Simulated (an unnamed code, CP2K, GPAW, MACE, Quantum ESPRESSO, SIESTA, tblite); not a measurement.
# CsCl-type VRu, displaced supercell (54 atoms) in CP2K

Aim: run CsCl-type VRu, displaced supercell (54 atoms) in CP2K and see how near its forces come to a plane-wave reference.

Method: the method is named at each step, in CP2K 2026.2.

**1. The starting structure**

The cell holds 54 atoms: 27 V and 27 Ru. Its edges and angles: a = 8.970 Å, b = 8.970 Å, c = 8.970 Å, α = 90.0°, β = 90.0°, γ = 90.0°. It derives from VRu (CsCl-type), repeated 3×3×3. CsCl-type VRu (a = 2.99 Å), 3 x 3 x 3 conventional cells; every coordinate displaced by a Gaussian of 0.02 Å. Then every atom was moved at random, 0.05 Å r.m.s. a Cartesian component.

The yardstick, on the same geometry:

```
method                 : Kohn-Sham DFT, PBE, PAW, plane waves (unnamed code); cutoff 420 eV, Γ point, fermi-dirac smearing of 0.05 eV; PAW set soft_2
r.m.s. force component : 0.5512 eV/Å
longest force          : 2.042 eV/Å
pressure               : 5.355 GPa
SCF cycles             : 9
time                   : 11 s on 4 threads of Arm Neoverse V2, shared host
CPU time               : 43 s
```

**2. PBE, DZVP-MOLOPT-SR, 800/50 Ry, diagonalisation**

Method: Kohn-Sham DFT, PBE, GTH-PBE pseudopotentials, Gaussian and plane waves, DZVP-MOLOPT-SR-GTH, diagonalisation.

Input file input.inp:

```
&GLOBAL
  PROJECT cell
  RUN_TYPE ENERGY_FORCE
  PRINT_LEVEL LOW
&END GLOBAL
&FORCE_EVAL
  METHOD QS
  STRESS_TENSOR ANALYTICAL
  &DFT
    BASIS_SET_FILE_NAME BASIS_MOLOPT
    POTENTIAL_FILE_NAME GTH_POTENTIALS
    &MGRID
      CUTOFF 800
      REL_CUTOFF 50
      NGRIDS 5
    &END MGRID
    &QS
      EPS_DEFAULT 1.0E-12
    &END QS
    &SCF
      SCF_GUESS ATOMIC
      EPS_SCF 5.0E-06
      MAX_SCF 200
      ADDED_MOS 52
      &DIAGONALIZATION
        ALGORITHM STANDARD
      &END DIAGONALIZATION
      &SMEAR ON
        METHOD FERMI_DIRAC
        ELECTRONIC_TEMPERATURE [K] 580
      &END SMEAR
      &MIXING
        METHOD BROYDEN_MIXING
        ALPHA 0.15
        NBROYDEN 12
      &END MIXING
      &PRINT
        &RESTART OFF
        &END RESTART
      &END PRINT
    &END SCF
    &XC
      &XC_FUNCTIONAL PBE
      &END XC_FUNCTIONAL
    &END XC
    &PRINT
      &MULLIKEN ON
      &END MULLIKEN
      &HIRSHFELD ON
        SHAPE_FUNCTION DENSITY
      &END HIRSHFELD
      &MO ON
        EIGENVALUES T
        OCCUPATION_NUMBERS T
        MO_INDEX_RANGE 381 404
        &EACH
          QS_SCF 0
        &END EACH
        ADD_LAST NUMERIC
      &END MO
    &END PRINT
  &END DFT
  &SUBSYS
    &CELL
      A 8.97000 0.00000 0.00000
      B 0.00000 8.97000 0.00000
      C 0.00000 0.00000 8.97000
    &END CELL
    &COORD
      V 8.94919 0.04790 0.05552
      Ru 1.57011 1.43385 1.57827
      V 0.06109 8.92371 2.95678
      Ru 1.43260 1.50400 4.59237
      V 0.00072 8.86290 5.98765
      Ru 1.45942 1.37564 7.42142
      V 8.95735 3.03688 8.89698
      Ru 1.48346 4.47576 1.46023
      V 0.02009 2.96701 3.06532
      Ru 1.49898 4.50976 4.36695
      V 8.95170 2.90727 6.03950
      Ru 1.52804 4.57551 7.55095
      V 8.88945 6.05251 8.88165
      Ru 1.40623 7.54861 1.58625
      V 8.91430 5.99106 2.91274
      Ru 1.49207 7.44815 4.48123
      V 8.94758 6.02901 5.92747
      Ru 1.45296 7.55355 7.52323
      V 3.07841 8.96157 0.10764
      Ru 4.51496 1.49925 1.54158
      V 3.07617 8.94318 3.05141
      Ru 4.47056 1.49934 4.50796
      V 3.05124 8.90030 5.95599
      Ru 4.50258 1.48086 7.58638
      V 3.01679 2.94153 0.06790
      Ru 4.46527 4.49783 1.55881
      V 2.92664 2.97275 2.99230
      Ru 4.47971 4.50429 4.42302
      V 2.98656 2.98459 6.01959
      Ru 4.55811 4.46930 7.50762
      V 2.93247 6.02533 8.85895
      Ru 4.46921 7.53184 1.51692
      V 2.99903 5.93706 2.99544
      Ru 4.57587 7.43981 4.54797
      V 3.00136 6.03268 5.98505
      Ru 4.43638 7.47273 7.52691
      V 6.01044 0.09284 0.03418
      Ru 7.49605 1.53988 1.49306
      V 5.91096 8.92721 2.93050
      Ru 7.47353 1.48355 4.47576
      V 6.05188 0.06871 5.95760
      Ru 7.49650 1.47000 7.51381
      V 6.01492 2.91381 0.07553
      Ru 7.49847 4.40723 1.45538
      V 5.97976 3.00558 3.01823
      Ru 7.53543 4.55828 4.63300
      V 5.95949 2.90655 6.06776
      Ru 7.46950 4.55210 7.44295
      V 5.95115 5.97420 8.95601
      Ru 7.47928 7.37478 1.56491
      V 5.92765 5.97402 2.95337
      Ru 7.54601 7.44680 4.55021
      V 5.85580 6.00891 6.02228
      Ru 7.41030 7.41039 7.53794
    &END COORD
    &KIND V
      BASIS_SET DZVP-MOLOPT-SR-GTH-q13
      POTENTIAL GTH-PBE-q13
    &END KIND
    &KIND Ru
      BASIS_SET DZVP-MOLOPT-SR-GTH-q16
      POTENTIAL GTH-PBE-q16
    &END KIND
  &END SUBSYS
  &PRINT
    &FORCES ON
    &END FORCES
    &STRESS_TENSOR ON
    &END STRESS_TENSOR
  &END PRINT
&END FORCE_EVAL
```

Launch:

```sh
> OMP_NUM_THREADS=1 mpirun -np 4 cp2k.psmp -i input.inp > output.txt
```

Numbers of over 12 decimals in the logs are rounded to 6 here.

Log:

```text
CP2K| version string:                                       CP2K version 2026.2
 CP2K| Input file name                                                 input.inp
 GLOBAL| Basis set file name                                        BASIS_MOLOPT
 GLOBAL| Potential file name                                      GTH_POTENTIALS
 GLOBAL| Run type                                                   ENERGY_FORCE
 GLOBAL| Total number of message passing processes                             4
 GLOBAL| Number of threads for this process                                    1
 TOTAL NUMBERS AND MAXIMUM NUMBERS
  Total number of            - Atomic kinds:                                   2
                             - Atoms:                                         54
                             - Shell sets:                                    54
                             - Shells:                                       432
                             - Primitive Cartesian functions:                351
                             - Cartesian basis functions:                   1674
                             - Spherical basis functions:                   1404
  Maximum angular momentum of- Orbital basis functions:                        3
                             - Local part of the GTH pseudopotential:          2
                             - Non-local part of the GTH pseudopotential:      4
 SCF PARAMETERS         Density guess:                                    ATOMIC
                        max_scf:                                             200
                        eps_scf:                                        5.00E-06
                        added MOs                                        52    0
                        Mixing method:                            BROYDEN_MIXING
                                                charge density mixing in g-space
                        Smear method:                                FERMI_DIRAC
                        Electronic temperature [K]:                        580.0
                        Electronic temperature [a.u.]:                  1.84E-03
                        Accuracy threshold:                             1.00E-10
 Extrapolation method: initial_guess
 Number of electrons:                                                        783
 Number of occupied orbitals:                                                392
 Number of molecular orbitals:                                               444
 Number of orbital functions:                                               1404
 Number of independent orbital functions:                                   1404
 SCF WAVEFUNCTION OPTIMIZATION
  Step     Update method      Convergence         Total energy    Change
     1 NoMix/Diag. 0.15E+00    0.72408801     -4517.6546390259 -4.52E+03
 *** the last MO => Add more MOs for proper smearing.                   ***
     2 Broy./Diag. 0.15E+00    0.40878414     -4552.3226403953 -3.47E+01
 *** the last MO => Add more MOs for proper smearing.                   ***
     3 Broy./Diag. 0.15E+00    0.16525607     -4549.7881658941  2.53E+00
 *** the last MO => Add more MOs for proper smearing.                   ***
     4 Broy./Diag. 0.15E+00    0.45962599     -4528.0666499234  2.17E+01
[...]
*** the last MO => Add more MOs for proper smearing.                   ***
    28 Broy./Diag. 0.15E+00    0.00000638     -4490.2382416852  2.45E-04
 *** the last MO => Add more MOs for proper smearing.                   ***
    29 Broy./Diag. 0.15E+00    0.00000352     -4490.2382091562  3.25E-05
  *** SCF run converged in    29 steps ***
  Electronic density on regular grids:       -782.9999999991        0.0000000009
  Core density on regular grids:              782.9999999997       -0.0000000003
  Total charge density on r-space grids:        0.0000000005
  Total charge density g-space grids:           0.0000000005
  Overlap energy of the core charge distribution:               9e-13
  Self energy of the core charge distribution:              -7967.039195
  Core Hamiltonian energy:                                   1958.102878
  Hartree energy:                                            2025.243577
  Exchange-correlation energy:                               -506.519826
  Electronic entropic energy:                                  -0.025643
  Fermi energy:                                                 0.606733
  Total energy:                                             -4490.238209
  Total energy (extrapolated to T->0):                      -4490.225388
 MO| EIGENVALUES AND OCCUPATION NUMBERS
 MO|
 MO|  Index      Eigenvalue [a.u.]        Eigenvalue [eV]             Occupation
 MO|    381               0.574303              15.627591               2.000000
 MO|    382               0.575100              15.649271               2.000000
 MO|    383               0.577660              15.718920               2.000000
[...]
MO|    403               0.615096              16.737610               0.020847
 MO|    404               0.615526              16.749321               0.016528
 MO| Sum:                                                             783.000000
 MO| E(Fermi):            0.606733 a.u.         16.510037 eV
 !-----------------------------------------------------------------------------!
                     Mulliken Population Analysis
 #  Atom  Element  Kind  Atomic population                           Net charge
       1     V        1         13.158593                             -0.158593
       2     Ru       2         15.870952                              0.129048
       3     V        1         13.114430                             -0.114430
[...]
53     V        1         13.106948                             -0.106948
      54     Ru       2         15.857766                              0.142234
 # Total charge                            783.000000                 -0.000000
 !-----------------------------------------------------------------------------!
 !-----------------------------------------------------------------------------!
                           Hirshfeld Charges
  #Atom  Element  Kind  Ref Charge     Population                    Net charge
      1       V      1      13.000         13.065                        -0.065
      2       Ru     2      16.000         15.934                         0.066
      3       V      1      13.000         13.063                        -0.063
[...]
53       V      1      13.000         13.065                        -0.065
     54       Ru     2      16.000         15.935                         0.065
  Total Charge                                                           -0.000
 !-----------------------------------------------------------------------------!
 ENERGY| Total FORCE_EVAL ( QS ) energy [hartree]          -4490.238306
 FORCES| Atomic forces [hartree/bohr]
 FORCES|   Atom     x               y               z               |f|
 FORCES|      1 -4.81426814E-03 -4.07497144E-03 -3.39252066E-03   7.16182703E-03
 FORCES|      2 -6.78227310E-03  1.56475832E-02 -1.16006825E-02   2.06257587E-02
 FORCES|      3 -2.05984210E-02  1.48946408E-02  1.27743947E-02   2.84487334E-02
[...]
FORCES|     53  6.06249942E-03 -4.11429258E-03 -8.52629084E-03   1.12418387E-02
 FORCES|     54  1.38895637E-03  1.89357030E-02 -3.42616040E-03   1.92932274E-02
 FORCES| Sum     1.44119746E-05 -5.00423386E-05 -6.70952946E-05
 FORCES| Total atomic force                                       8.49336165E-05
 STRESS| Analytical stress tensor [bar]
 STRESS|                        x                   y                   z
 STRESS|      x        4.60291401047E+04   3.51932066339E+02   1.96899732756E+03
 STRESS|      y        3.51932066339E+02   5.13136426745E+04   5.15477800291E+02
 STRESS|      z        1.96899732756E+03   5.15477800291E+02   5.31281651928E+04
 STRESS| 1/3 Trace                                             5.01569826573E+04
```

Hardware: 4 MPI ranks of Arm Neoverse V2, shared host.

Banners, paths, timers and routine set-up lines are dropped from the logs unmarked, and long logs keep their key lines alone; longer cuts are marked.

Against the reference:

```yaml
r_m_s_force_component: 0.5501 eV/Å
r_m_s_difference_of_force_components: 9.876 meV/Å
longest_difference_of_force_vectors: 31.52 meV/Å
force_difference_over_r_m_s_force: 1.792 %
slope_of_forces_against_the_reference_s: 0.9979
correlation_of_force_components: 0.9998
pressure: 5.016 GPa
pressure_difference: -0.3394 GPa
```

Length of the force difference by element (eV/Å):

```tsv
element	atoms	mean	most
Ru	27	0.019	0.032
V	27	0.012	0.025
```

Local excerpt of 15 atoms (numbers count through the whole input) about Ru14, which bears the longest force; x, y, z are measured from there.

```tsv
atom	x	y	z	distance (Å)	bonds	Hirshfeld charge (e)	Fx	Fy	Fz (eV/Å)
Ru14	0.00	0.00	0.00	0.00	14	0.06	1.31	-1.27	-0.92
V3	-1.35	1.38	1.37	2.36	14	-0.06	-1.06	0.77	0.66
V15	-1.46	-1.56	1.33	2.51	14	-0.07	-0.02	-0.71	-0.05
V1	-1.43	1.47	-1.53	2.56	14	-0.07	-0.25	-0.21	-0.17
V21	1.67	1.39	1.47	2.62	14	-0.07	-0.79	0.07	0.07
V19	1.67	1.41	-1.48	2.64	14	-0.06	-1.09	-0.12	-0.98
V33	1.59	-1.61	1.41	2.67	14	-0.06	-0.09	0.63	-0.20
V13	-1.49	-1.50	-1.67	2.69	14	-0.07	0.84	-0.18	0.51
V31	1.53	-1.52	-1.70	2.74	14	-0.06	0.33	-0.56	0.91
Ru2	0.16	2.86	-0.01	2.86	14	0.07	-0.35	0.80	-0.60
Ru16	0.09	-0.10	2.89	2.90	14	0.07	0.39	0.35	0.06
Ru50	-2.90	-0.17	-0.02	2.90	14	0.06	-0.44	0.76	-0.24
Ru18	0.05	0.00	-3.03	3.03	14	0.07	0.13	-0.42	0.12
Ru32	3.06	-0.02	-0.07	3.06	14	0.06	-0.08	-0.67	-0.24
Ru8	0.08	-3.07	-0.13	3.08	14	0.07	-0.09	0.04	0.54
```

Forces lie 1.8 % from the reference's.

**3. PBE, SZV-MOLOPT-SR, 800/50 Ry, diagonalisation**

Method: Kohn-Sham DFT, PBE, GTH-PBE pseudopotentials, Gaussian and plane waves, SZV-MOLOPT-SR-GTH, diagonalisation.

Changes to input.inp since step 2:

```diff
@@ -23,3 +23,3 @@
       MAX_SCF 200
-      ADDED_MOS 52
+      ADDED_MOS 27
       &DIAGONALIZATION
@@ -68,7 +68,8 @@
     &END CELL
-    &COORD
-[... 54 atom lines left out: the same atoms as in the first run ...]
-    &END COORD
+    &TOPOLOGY
+      COORD_FILE_NAME structure.xyz
+      COORD_FILE_FORMAT XYZ
+    &END TOPOLOGY
     &KIND V
-      BASIS_SET DZVP-MOLOPT-SR-GTH-q13
+      BASIS_SET SZV-MOLOPT-SR-GTH-q13
       POTENTIAL GTH-PBE-q13
@@ -76,3 +77,3 @@
     &KIND Ru
-      BASIS_SET DZVP-MOLOPT-SR-GTH-q16
+      BASIS_SET SZV-MOLOPT-SR-GTH-q16
       POTENTIAL GTH-PBE-q16
```

Input file structure.xyz:

```xyz
54

V 8.94919 0.04790 0.05552
Ru 1.57011 1.43385 1.57827
V 0.06109 8.92371 2.95678
Ru 1.43260 1.50400 4.59237
V 0.00072 8.86290 5.98765
Ru 1.45942 1.37564 7.42142
V 8.95735 3.03688 8.89698
Ru 1.48346 4.47576 1.46023
V 0.02009 2.96701 3.06532
Ru 1.49898 4.50976 4.36695
V 8.95170 2.90727 6.03950
Ru 1.52804 4.57551 7.55095
V 8.88945 6.05251 8.88165
Ru 1.40623 7.54861 1.58625
V 8.91430 5.99106 2.91274
Ru 1.49207 7.44815 4.48123
V 8.94758 6.02901 5.92747
Ru 1.45296 7.55355 7.52323
V 3.07841 8.96157 0.10764
Ru 4.51496 1.49925 1.54158
[... 30 atom lines left out ...]
V 5.92765 5.97402 2.95337
Ru 7.54601 7.44680 4.55021
V 5.85580 6.00891 6.02228
Ru 7.41030 7.41039 7.53794
```

Launch:

```sh
> OMP_NUM_THREADS=2 cp2k.psmp -i input.inp > output.txt
```

Log:

```text
CP2K| version string:                                       CP2K version 2026.2
 CP2K| Input file name                                                 input.inp
 GLOBAL| Basis set file name                                        BASIS_MOLOPT
 GLOBAL| Potential file name                                      GTH_POTENTIALS
[... lines left out ...]
 Number of electrons:                                                        783
[... lines left out ...]
  Step     Update method      Convergence         Total energy    Change
[... lines left out ...]
  *** SCF run converged in    25 steps ***
[... lines left out ...]
  Fermi energy:                                                 0.670055
  Total energy:                                             -4486.300661
  Total energy (extrapolated to T->0):                      -4486.290028
[... lines left out ...]
 MO| E(Fermi):            0.670055 a.u.         18.233127 eV
[... lines left out ...]
 ENERGY| Total FORCE_EVAL ( QS ) energy [hartree]          -4486.300447
[... lines left out ...]
 FORCES|      1 -5.58361526E-03 -2.29807416E-03 -2.20517280E-03   6.42811724E-03
 FORCES|      2 -5.84747681E-03  1.40675746E-02 -1.11219034E-02   1.88623003E-02
 FORCES|      3 -1.91962978E-02  1.58032666E-02  9.71843671E-03   2.66962375E-02
[...]
FORCES|     53 -2.50188244E-03 -7.91658738E-04 -1.33662725E-02   1.36214309E-02
 FORCES|     54  3.09987763E-04  1.50358726E-02  9.26228307E-05   1.50393529E-02
 FORCES| Sum     2.45482420E-05 -1.15317558E-04 -1.10787317E-04
 FORCES| Total atomic force                                       1.61785614E-04
 STRESS| Analytical stress tensor [bar]
 STRESS|                        x                   y                   z
 STRESS|      x        1.49298103190E+05   4.06962555759E+02   2.33706071686E+03
 STRESS|      y        4.06962555759E+02   1.50627789117E+05   9.66269089292E+02
 STRESS|      z        2.33706071686E+03   9.66269089292E+02   1.53961870805E+05
 STRESS| 1/3 Trace                                             1.51295921037E+05
```

Hardware: 2 threads.

Compared with the plane-wave run:

```
r.m.s. force component                  : 0.5235 eV/Å
r.m.s. difference of force components   : 140.4 meV/Å
longest difference of force vectors     : 533.6 meV/Å
force difference over r.m.s. force      : 25.48 %
slope of forces against the reference's : 0.9187
correlation of force components         : 0.9671
pressure                                : 15.13 GPa
pressure difference                     : 9.774 GPa
```

This is a coarse setting, run to see what it loses.

Against the first run (1.8 %), the force difference from the reference is 25 %, with 540 basis functions against 1404: the smaller basis costs accuracy.

(Part 1 of 2 ends here.)

[Also dropped from logs without a mark: logging warnings of Python, and SIESTA's first energy breakdown and zero terms.]

[Logs are printed without paths, hosts, clocks, repeated set-up lines and the standing remarks that a program may print on its own settings, such as how far it seeks lower states.]

[Hosts, paths, dates, database ids (printed as entryN), source tags and the programs' standing remarks are cut or masked in the printed files.]

[This study's Quantum ESPRESSO runs used version 7.5.]
